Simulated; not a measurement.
## NiF2: parallel and opposed starts

Wanted: the moments of NiF2 and the energy of each order that was tried.

Calculated with an electronic-structure code; LDA; plane-wave spin-polarised DFT, collinear, default PAW files, self-consistent single point.

## Step 1: Set-up

The structure is orthorhombic, space group Pnnm (No. 58). The conventional cell has a = 4.585 Å, b = 4.676 Å, c = 3.080 Å, α = 90.00°, β = 90.00°, γ = 90.00°. Nearest to Ni lie 6 F at 1.99 to 2.01 Å. F has 3 Ni at 1.99 to 2.01 Å nearest. Farther neighbours and most contacts between anions are not listed.

Coordinates:

```cif
data_structure
_symmetry_space_group_name_H-M 'P 1'
_symmetry_Int_Tables_number 1
_cell_length_a 4.5849
_cell_length_b 4.6763
_cell_length_c 3.0795
_cell_angle_alpha 90.000
_cell_angle_beta 90.000
_cell_angle_gamma 90.000
_cell_volume 66.03
loop_
_atom_site_label
_atom_site_type_symbol
_atom_site_fract_x
_atom_site_fract_y
_atom_site_fract_z
_atom_site_occupancy
Ni1 Ni 0.00000 0.00000 0.00000 1
Ni2 Ni 0.50000 0.50000 0.50000 1
F3 F 0.28789 0.31917 0.00000 1
F4 F 0.21211 0.81917 0.50000 1
F5 F 0.71211 0.68083 0.00000 1
F6 F 0.78789 0.18083 0.50000 1
```

## Step 2: Order 1, typed as ferro ++

The density is converged from the given moments; the state reached depends on that start.

All moments start parallel, the simplest order.

Input file input.yaml:

```yaml
crystal:
  lattice:
    - [4.58494077, 0.0, 0.0]
    - [0.0, 4.67632614, 0.0]
    - [0.0, 0.0, 3.0795428]
  atoms:
    - { symbol: Ni, position: [0.0, 0.0, 0.0], spin: 2.0 }
    - { symbol: Ni, position: [0.5, 0.5, 0.5], spin: 2.0 }
    - { symbol: F, position: [0.28789257, 0.31916763, 0.0] }
    - { symbol: F, position: [0.21210743, 0.81916763, 0.5] }
    - { symbol: F, position: [0.71210743, 0.68083237, 0.0] }
    - { symbol: F, position: [0.78789257, 0.18083237, 0.5] }
magnetization:
  spin_polarized: true
kpoints:
  mp_grid: { grid: [6, 6, 10] }
hamiltonian:
  xc: lda
scf:
  occupations: { method: fermi_dirac, width: 0.1 }
  lower_state_search: "off"
checkpoint:
  write: ground.run
  compress: false
  write_wavefunctions: false
  write_every: 100000
```

Started as:

```sh
$ dft run input.yaml --threads 4 --pin off --max-ram 8192MiB --backend cpu --events-out ev --progress --plain --runs-dir out
```

Numbers of over 12 decimals in the logs are rounded to 6 here.

The program printed:

```text
Engine: dft, aarch64-unknown-linux-gnu
Pseudopotentials: kind: paw
Pseudopotential: Ni, paw, valence charge 18, recommended cutoff 420 eV (normal), Ni.paw
Pseudopotential: F, paw, valence charge 7, recommended cutoff 420 eV (normal), F.paw
Functional definition: SPW92
  exchange = slater_x
  correlation = pw_c
Crystal: 6 atoms, lattice volume = 66.027 Å³
Basis set: ecut = 420 eV, 1267 PW (Γ)
Bands: 41, of which v1, the nominal top of the filled ones, is band 32 counted from 1 (31 counted from 0)
Symmetry: 8 space group operations
Space group: Pnnm (ITA 58), of the structure as read, at distance tolerance 4.0e-5 Å
Magnetic group: BNS 58.393 (UNI 491), of the structure as read, at distance tolerance 4.0e-5 Å
k-points: 96 of 360
Non-local potential: Ni, projectors of the file, l = 0: 3, l = 1: 2, l = 2: 3, l = 3: 1
Non-local potential: F, projectors of the file, l = 0: 2, l = 1: 2, l = 2: 1
PAW form: soft (Blöchl's): semilocal exchange-correlation on the pseudo side does not see the compensation charge
PAW frozen core: Ni, regenerated for the run's functional, and the local potential with it (the file was generated under x = pbe(κ = 0.804, μ = 0.219515), c = pbe(β = 0.066725))
PAW frozen core: F, regenerated for the run's functional, and the local potential with it (the file was generated under x = pbe(κ = 0.804, μ = 0.219515), c = pbe(β = 0.066725))
PAW one-centre angular grid: Ni, 590 points (default); XC on 64 Gauss nodes
PAW one-centre angular grid: F, 110 points (default); XC on 64 Gauss nodes
Initial density: superposition of atomic densities (chi_scale 0.1, normalization cell, long waves kept (reshape's long-wave potential 0.02 eV rms))
Starting moments: Σ|m| = 4 μB on 2 of 6 sites
Initial wavefunctions: pseudopotential atomic-orbital guess
Functional: x = slater, c = lda
SCF iter   1: F=—  HF=-14752.799191 eV  |F-HF|=—  |Δ(HF+E_count)|=         —  Δρ=4.47e-1 (↑1.74e-1 ↓4.47e-1)  dr2=1.89e2  dr2_m=1.48e1  M=0.737 μB ∫|m|=0.760 μB  β_m=0.30  ethr=3.10e-3  ⟨swp⟩=5.6  Hψ=29150  notcnv=0  defer=19
preconditioner: auto → Kerker (q_TF=auto, 2.714 Å⁻¹)  [metal: Δε(μ)=0.004 eV  Ē_g=16.570 eV  σ=0.100 eV  W_gap=0.01  n_scr=20 (ndim 8)  ℏωp=31.7 eV  f_vac=0.071  D(μ)=12.15/eV (n_scr^D=208)]
spin=Collinear: Kerker preconditioning applied to the charge; magnetization (m = ρ↑ − ρ↓) channel mixes plain (no charge-response kernel on spin).
SCF iter   2: F=—  HF=-14721.249413 eV  |F-HF|=—  |Δ(HF+E_count)|=    3.15e1  Δρ=7.40e-2 (↑6.38e-2 ↓7.40e-2)  dr2=2.58e0  dr2_m=1.21e0  M=3.410 μB ∫|m|=3.417 μB  β_m=0.30  ethr=3.10e-3  ⟨swp⟩=4.0  Hψ=20687  notcnv=0  defer=492
Mixer restart at iter 2: flushing history
spin-set hold released at iteration 2 (the charge has settled, or the pull on large starting moments outlasts its swing): the magnetisation degrees of freedom join the quasi-Newton model from the next iteration; the mixer history was flushed
SCF iter   3: F=—  HF=-14720.089878 eV  |F-HF|=—  |Δ(HF+E_count)|=    1.16e0  Δρ=5.98e-2 (↑3.53e-2 ↓5.98e-2)  dr2=2.36e0  dr2_m=6.74e-1  M=3.384 μB ∫|m|=3.393 μB  β_m=0.51  ethr=3.10e-3  ⟨swp⟩=2.5  Hψ=15405  notcnv=0  defer=492
SCF iter   4: F=—  HF=-14719.678578 eV  |F-HF|=—  |Δ(HF+E_count)|=   4.11e-1  Δρ=4.74e-2 (↑2.08e-2 ↓4.74e-2)  dr2=7.74e-1  dr2_m=3.26e-1  M=3.901 μB ∫|m|=3.926 μB  β_m=0.46  ethr=3.10e-3  ⟨swp⟩=2.3  Hψ=11270  notcnv=0  defer=492
SCF iter   5: F=—  HF=-14719.690598 eV  |F-HF|=—  |Δ(HF+E_count)|=   1.20e-2  Δρ=2.78e-2 (↑1.31e-2 ↓2.78e-2)  dr2=1.97e-1  dr2_m=1.88e-1  M=3.938 μB ∫|m|=3.967 μB  β_m=0.73  ethr=1.21e-3  ⟨swp⟩=2.6  Hψ=13149  notcnv=0  defer=491
SCF iter   6: F=—  HF=-14719.818088 eV  |F-HF|=—  |Δ(HF+E_count)|=   1.27e-1  Δρ=4.62e-3 (↑2.68e-3 ↓4.62e-3)  dr2=2.20e-2  dr2_m=2.56e-3  M=3.995 μB ∫|m|=4.039 μB  β_m=0.67  ethr=3.09e-4  ⟨swp⟩=2.4  Hψ=13983  notcnv=0  defer=491
SCF iter   7: F=—  HF=-14719.812584 eV  |F-HF|=—  |Δ(HF+E_count)|=   5.50e-3  Δρ=3.76e-3 (↑2.23e-3 ↓3.76e-3)  dr2=7.26e-3  dr2_m=4.08e-3  M=3.995 μB ∫|m|=4.040 μB  β_m=0.84  ethr=3.44e-5  ⟨swp⟩=2.2  Hψ=11180  notcnv=0  defer=491
SCF iter   8: F=—  HF=-14719.813420 eV  |F-HF|=—  |Δ(HF+E_count)|=   8.36e-4  Δρ=7.93e-4 (↑7.76e-4 ↓7.93e-4)  dr2=1.42e-3  dr2_m=1.82e-4  M=3.993 μB ∫|m|=4.037 μB  β_m=0.92  ethr=1.13e-5  ⟨swp⟩=2.3  Hψ=10352  notcnv=0  defer=491
SCF iter   9: F=—  HF=-14719.813346 eV  |F-HF|=—  |Δ(HF+E_count)|=   7.36e-5  Δρ=2.35e-4 (↑2.35e-4 ↓1.59e-4)  dr2=1.27e-4  dr2_m=6.31e-6  M=3.994 μB ∫|m|=4.037 μB  β_m=0.96  ethr=2.21e-6  ⟨swp⟩=2.4  Hψ=10112  notcnv=0  defer=491
SCF iter  10: F=—  HF=-14719.813349 eV  |F-HF|=—  |Δ(HF+E_count)|=   3.15e-6  Δρ=1.19e-4 (↑9.76e-5 ↓1.19e-4)  dr2=5.73e-6  dr2_m=5.51e-6  M=3.994 μB ∫|m|=4.038 μB  β_m=0.98  ethr=1.99e-7  ⟨swp⟩=2.5  Hψ=11585  notcnv=0  defer=491
SCF iter  11: F=—  HF=-14719.813351 eV  |F-HF|=—  |Δ(HF+E_count)|=   2.24e-6  Δρ=4.71e-5 (↑1.75e-5 ↓4.71e-5)  dr2=1.56e-6  dr2_m=2.93e-7  M=3.994 μB ∫|m|=4.038 μB  β_m=0.99  ethr=8.95e-9  ⟨swp⟩=2.4  Hψ=11398  notcnv=0  defer=491
SCF iter  12: F=—  HF=-14719.813351 eV  |F-HF|=—  |Δ(HF+E_count)|=   1.13e-7  Δρ=2.17e-5 (↑1.13e-5 ↓2.17e-5)  dr2=3.11e-7  dr2_m=3.57e-8  M=3.994 μB ∫|m|=4.037 μB  β_m=0.91  ethr=2.44e-9  ⟨swp⟩=2.0  Hψ=10397  notcnv=0  defer=491
SCF iter  13: F=-14719.813351 eV  HF=-14719.813351 eV  |F-HF|=1.31e-9  |Δ(HF+E_count)|=   1.62e-8  Δρ=2.42e-6 (↑2.42e-6 ↓2.12e-6)  dr2=8.99e-9  dr2_m=6.00e-10  M=3.994 μB ∫|m|=4.037 μB  ethr=1.56e-10  ⟨swp⟩=3.0  Hψ=20969  notcnv=0
SCF 1 converged in 13 iterations: F = -14719.813351 eV  dr2 = 8.99e-9
  greatest PAW one-centre occupation: 1.003 electrons in one spin orbital (limit 2), on the Ni atom at site 0 (counted from 0), in its partial waves of l = 1
SCF converged after 13 iterations
Magnetization: 3.9937 μB (33.9968 up, 30.0032 down)
Absolute magnetization: 4.0371 μB (∫|ρ↑−ρ↓|, with the PAW one-centre terms)
Spin contamination: 0.0041 ħ² per cell (⟨S²⟩ above its minimum at these occupations)
Per-site moments (μB) at R_I (Å): [(1.637136, 0.821898), (1.637136, 0.821898), (0.149941, 0.821898), (0.149941, 0.821898), (0.149941, 0.821898), (0.149941, 0.821898)]
Free energy (F): -14719.813351 eV
Harris-Foulkes:  -14719.813351 eV  (|F-HF|=1.31e-9)
Internal energy: -14719.767037 eV  (E = F + TS)
E sigma→0 (E₀):  -14719.790194 eV
Entropy (-TS):   -0.046315 eV (-7.719 meV/atom)
Fermi energy:    7.173157 eV
--- Per-component energies (eV) ---
  E_band       = -1052.645138
  E_kinetic    = 1367.513254
  E_local      = -11236.164974  (includes V_loc(G=0)·N_el)
  E_nonlocal   = 1596.745362
  E_hartree    = 4578.474548
  E_xc         = -472.025591
  E_vxc        = -610.912794  (∫ρ·V_xc dr)
  E_paw        = -3881.674274  (= ΣΔE_a)
  E_vpaw       = -1326.783549  (= ΣTr[D̂ρ^β])
  E_aug_tail   = 0.009558  (compensation charges beyond the density's cutoff)
  E_ewald      = -6673.966167
  E_core_change = 1.321248  (= ΣΔE_core)
  E_smearing   = -0.046315  (= −TS)
  E_closure    = -0.000000  (closes the sum)
  Σ components = -14719.813351   (vs F -14719.813351, Δ=0.00e0)
```

It took 9.6 s on 4 threads of Arm Neoverse V1, shared host; peak memory 0.59 GiB; 36 s of CPU time.

The column dr2 measures how far the density is from self-consistency, as an energy; F and HF (Harris–Foulkes) agree once it is small.

Site moment by atom:

```
atom  site moment (μB)
 Ni1              1.64
 Ni2              1.64
  F3              0.15
  F4              0.15
  F5              0.15
  F6              0.15
```

The run ends ferromagnetic, with moments up to 1.64 μB.

## Step 3: Run 2 (antiferro q=(0,0,1/2) +−+−)

Wavevectors q are in fractions of the reciprocal vectors of the first cell as typed.

Opposed moments come next; the k mesh has the same density, so that energies compare.

This order needs a doubled cell of 12 atoms.

input.yaml, the sections that differ from step 2:

```yaml
crystal:
  lattice:
    - [4.58494077, 0.0, 0.0]
    - [0.0, 4.67632614, 0.0]
    - [0.0, 0.0, 6.1590856]
  atoms:
    - { symbol: Ni, position: [0.0, 0.0, 0.0], spin: 2.0 }
    - { symbol: Ni, position: [0.0, 0.0, 0.5], spin: -2.0 }
    - { symbol: Ni, position: [0.5, 0.5, 0.25], spin: 2.0 }
    - { symbol: Ni, position: [0.5, 0.5, 0.75], spin: -2.0 }
    - { symbol: F, position: [0.28789257, 0.31916763, 0.0] }
    - { symbol: F, position: [0.28789257, 0.31916763, 0.5] }
    - { symbol: F, position: [0.21210743, 0.81916763, 0.25] }
    - { symbol: F, position: [0.21210743, 0.81916763, 0.75] }
    - { symbol: F, position: [0.71210743, 0.68083237, 0.0] }
    - { symbol: F, position: [0.71210743, 0.68083237, 0.5] }
    - { symbol: F, position: [0.78789257, 0.18083237, 0.25] }
    - { symbol: F, position: [0.78789257, 0.18083237, 0.75] }
kpoints:
  mp_grid: { grid: [6, 6, 5] }
# magnetization, hamiltonian, scf, checkpoint: as in step 2
```

The program printed:

```text
[...]
Crystal: 12 atoms, lattice volume = 132.055 Å³
Basis set: ecut = 420 eV, 2573 PW (Γ)
Bands: 82, of which v1, the nominal top of the filled ones, is band 64 counted from 1 (63 counted from 0)
Symmetry: 4 space group operations
[...]
k-points: 48 of 180 (time reversal used)
[...]
Starting moments: Σ|m| = 8 μB on 4 of 12 sites
Starting magnetic order: antiferromagnet; a translation exchanges its spin sublattices: spin-degenerate at every k-point
[...]
the translation (0, 0, 0.5) carries every atom to within crystal.symmetry.tolerance of an atom of its element with the starting moment reversed, but both spin channels are solved: the dense FFT box has an odd point count along it
SCF iter   1: F=—  HF=-29505.567983 eV  |F-HF|=—  |Δ(HF+E_count)|=         —  Δρ=3.40e-1 (↑3.40e-1 ↓3.40e-1)  dr2=3.78e2  dr2_m=2.99e1  M=-0.000 μB ∫|m|=0.691 μB  β_m=0.30  ethr=3.10e-3  ⟨swp⟩=5.0  Hψ=28119  notcnv=0  defer=203
[...]
SCF iter  14: F=-29439.809618 eV  HF=-29439.809618 eV  |F-HF|=9.75e-8  |Δ(HF+E_count)|=   4.92e-8  Δρ=5.30e-6 (↑4.80e-6 ↓5.30e-6)  dr2=8.49e-8  dr2_m=1.58e-9  M=-0.000 μB ∫|m|=7.133 μB  ethr=7.81e-11  ⟨swp⟩=3.0  Hψ=19999  notcnv=0
SCF 1 converged in 14 iterations: F = -29439.809618 eV  dr2 = 8.49e-8
[...]
SCF converged after 14 iterations
Magnetization: -0.0000 μB (64.0000 up, 64.0000 down)
Absolute magnetization: 7.1463 μB (∫|ρ↑−ρ↓|, with the PAW one-centre terms)
[...]
Per-site moments (μB) at R_I (Å): [(1.551473, 0.821898), (-1.551496, 0.821898), (1.551473, 0.821898), (-1.551496, 0.821898), (0.044492, 0.821898), (-0.044488, 0.821898), (0.044492, 0.821898), (-0.044488, 0.821898), (0.044492, 0.821898), (-0.044488, 0.821898), (0.044492, 0.821898), (-0.044488, 0.821898)]
Free energy (F): -29439.809618 eV
[...]
Internal energy: -29439.769895 eV  (E = F + TS)
E sigma→0 (E₀):  -29439.789756 eV
Entropy (-TS):   -0.039723 eV (-3.310 meV/atom)
Fermi energy:    7.273423 eV
[...]
```

Run time: 39 s. Hardware: 4 threads; peak memory 0.96 GiB; 2.6 min of CPU time.

Site moment by atom:

```csv
atom,site moment (μB)
Ni1,1.55
Ni2,-1.55
Ni3,1.55
Ni4,-1.55
F5,0.04
F6,-0.04
F7,0.04
F8,-0.04
F9,0.04
F10,-0.04
F11,0.04
F12,-0.04
```

The run ends antiferromagnetic, with moments up to 1.55 μB, 15.2 meV an atom below the first run in free energy.

## Step 4: Order 3, typed as antiferro +−

A self-consistent run from these starting moments shows which magnetic state they lead to.

input.yaml, the sections that differ from step 3:

```yaml
crystal:
  lattice:
    - [4.58494077, 0.0, 0.0]
    - [0.0, 4.67632614, 0.0]
    - [0.0, 0.0, 3.0795428]
  atoms:
    - { symbol: Ni, position: [0.0, 0.0, 0.0], spin: 2.0 }
    - { symbol: Ni, position: [0.5, 0.5, 0.5], spin: -2.0 }
    - { symbol: F, position: [0.28789257, 0.31916763, 0.0] }
    - { symbol: F, position: [0.21210743, 0.81916763, 0.5] }
    - { symbol: F, position: [0.71210743, 0.68083237, 0.0] }
    - { symbol: F, position: [0.78789257, 0.18083237, 0.5] }
kpoints:
  mp_grid: { grid: [6, 6, 10] }
# magnetization, hamiltonian, scf, checkpoint: as in step 3
```

The program printed:

```text
[...]
Crystal: 6 atoms, lattice volume = 66.027 Å³
Basis set: ecut = 420 eV, 1267 PW (Γ)
Bands: 41, of which v1, the nominal top of the filled ones, is band 32 counted from 1 (31 counted from 0)
[... 1 set-up line as in the run before ...]
[...]
k-points: 120 of 360
[...]
Starting moments: Σ|m| = 4 μB on 2 of 6 sites
[...]
Per-site moments (μB) at R_I (Å): [(1.514816, 0.821898), (-1.514813, 0.821898), (-0.051037, 0.821898), (0.051037, 0.821898), (-0.051037, 0.821898), (0.051037, 0.821898)]
Free energy (F): -14719.957665 eV
[...]
Internal energy: -14719.944520 eV  (E = F + TS)
E sigma→0 (E₀):  -14719.951092 eV
Entropy (-TS):   -0.013145 eV (-2.191 meV/atom)
Fermi energy:    7.323395 eV
[...]
[key lines of the parts left out:]
SCF converged after 14 iterations
Magnetization: 0.0000 μB (32.0000 up, 32.0000 down)
```

Run time: 14 s. Hardware: 4 threads; peak memory 0.67 GiB.

Site moment by atom:

```
atom  site moment (μB)
 Ni1              1.51
 Ni2             -1.51
  F3             -0.05
  F4              0.05
  F5             -0.05
  F6              0.05
```

The run ends antiferromagnetic, with moments up to 1.51 μB, 24.1 meV an atom below the first run in free energy.

## Step 5: Start 4: antiferro q=(1/2,1/2,0) +−+−

This order needs a doubled cell of 12 atoms.

input.yaml, the sections that differ from step 4:

```yaml
crystal:
  lattice:
    - [9.16988154, 0.0, 0.0]
    - [4.58494077, 4.67632614, 0.0]
    - [0.0, 0.0, 3.0795428]
  atoms:
    - { symbol: Ni, position: [0.0, 0.0, 0.0], spin: 2.0 }
    - { symbol: Ni, position: [0.5, 0.0, 0.0], spin: -2.0 }
    - { symbol: Ni, position: [0.0, 0.5, 0.5], spin: 2.0 }
    - { symbol: Ni, position: [0.5, 0.5, 0.5], spin: -2.0 }
    - { symbol: F, position: [0.98436247, 0.31916763, 0.0] }
    - { symbol: F, position: [0.48436247, 0.31916763, 0.0] }
    - { symbol: F, position: [0.6964699, 0.81916763, 0.5] }
    - { symbol: F, position: [0.1964699, 0.81916763, 0.5] }
    - { symbol: F, position: [0.01563753, 0.68083237, 0.0] }
    - { symbol: F, position: [0.51563753, 0.68083237, 0.0] }
    - { symbol: F, position: [0.3035301, 0.18083237, 0.5] }
    - { symbol: F, position: [0.8035301, 0.18083237, 0.5] }
kpoints:
  mp_grid: { grid: [3, 6, 10] }
# magnetization, hamiltonian, scf, checkpoint: as in step 4
```

The program printed:

```text
[...]
Crystal: 12 atoms, lattice volume = 132.055 Å³
Basis set: ecut = 420 eV, 2559 PW (Γ)
Bands: 82, of which v1, the nominal top of the filled ones, is band 64 counted from 1 (63 counted from 0)
[... 1 set-up line as in the run before ...]
[...]
k-points: 60 of 180
[...]
Starting moments: Σ|m| = 8 μB on 4 of 12 sites
[...]
Free energy (F): -29439.779298 eV
[...]
Internal energy: -29439.714358 eV  (E = F + TS)
E sigma→0 (E₀):  -29439.746828 eV
Entropy (-TS):   -0.064939 eV (-5.412 meV/atom)
Fermi energy:    7.213440 eV
[...]
[key lines of the parts left out:]
SCF converged after 17 iterations
Magnetization: 0.0000 μB (64.0000 up, 64.0000 down)
```

Wall time 16 s (4 threads); peak memory 1 GiB.

The run ends antiferromagnetic, with moments up to 1.58 μB, 12.7 meV an atom below the first run in free energy.

## Step 6: Ranking

Lowest of the starts tried; no proof of the ground state. Ranking, by row:

```
                 typed order        final state  order kept  energy over the lowest (meV an atom)  energy (meV a magnetic atom)  largest moment (μB)  net moment (μB a cell)  atoms
                antiferro +-  antiferromagnetic         yes                                     0                             0                1.515                       0      6
  antiferro q=(0,0,1/2) +-+-  antiferromagnetic         yes                                 8.809                         26.43                1.552                       0     12
antiferro q=(1/2,1/2,0) +-+-  antiferromagnetic         yes                                 11.34                         34.01                1.579                       0     12
                    ferro ++      ferromagnetic         yes                                 24.05                         72.16                1.637                   3.994      6
```

## Step 7: Check by the couplings

Couplings from a run on the lowest state (constrained moments), the nearest shells, then any above a tenth of the largest J:

| pair | distance (Å) | mean J (meV) | range within the shell (meV) |
| --- | --- | --- | --- |
| Ni–Ni | 3.08 | -1.62 | 0 |
| Ni–Ni | 3.62 | -3.55 | 0 |
| Ni–Ni | 4.58 | 0.0573 | 0 |
| Ni–Ni | 4.68 | 0.0587 | 0 |
| Ni–Ni | 5.52 | -0.0571 | 0 |
| Ni–Ni | 5.60 | -0.0797 | 0 |
| Ni–Ni | 5.66 | -0.0112 | 0 |
| Ni–Ni | 6.16 | -0.265 | 0 |
| Ni–Ni | 6.55 | 0.162 | 0.43 |

With E = −Σ J e·e over ordered pairs, summed pair by pair out to 11.26 Å, the orders cost (meV a magnetic atom):

| typed order | self-consistent | from the couplings |
| --- | --- | --- |
| antiferro +- | 0.0 | 0.0 |
| antiferro q=(0,0,1/2) +-+- | 26.4 | 21.6 |
| antiferro q=(1/2,1/2,0) +-+- | 34.0 | 28.0 |
| ferro ++ | 72.2 | 57.2 |

## Step 8: Outcome

| Property | Result |
| --- | --- |
| lowest state found | antiferromagnetic (typed antiferro +−) |
| largest site moment in that state | 1.51 μB |
| net moment a cell in that state | 0 μB |
| next state | antiferromagnetic, 26.4 meV a magnetic atom higher |

In words: Of the runs that finished, the antiferromagnetic state from the start «antiferro +−» lies lowest, with moments up to 1.51 μB, 26 meV a magnetic atom below the next, another antiferromagnetic state. The couplings rank the orders as the self-consistent runs do; the largest miss is 14.9 meV, on an order at 72.2 meV.

What this leaves open: Only 4 distinct collinear end states were compared; further patterns, canted and longer-period orders are not in the ranking. The cell is a computed entry of a database, at its computed volume; whether it is the phase that this substance takes at low temperature was not checked, so the results belong to this structure alone. The program's own search for lower states was off in the run that this rests on.

[Logs and program files are shortened in this print: banners, set-up blocks, solver, clock and traceback lines can be left out without a mark of their own.]

[Logs are printed without paths, hosts, clocks, repeated set-up lines and the standing remarks that a program may print on its own settings, such as how far it seeks lower states.]

[Hosts, paths, dates, database ids (printed as entryN), source tags and the programs' standing remarks are cut or masked in the printed files.]

[Where a cell is said to come from a database of computed structures, the database is the Materials Project.]
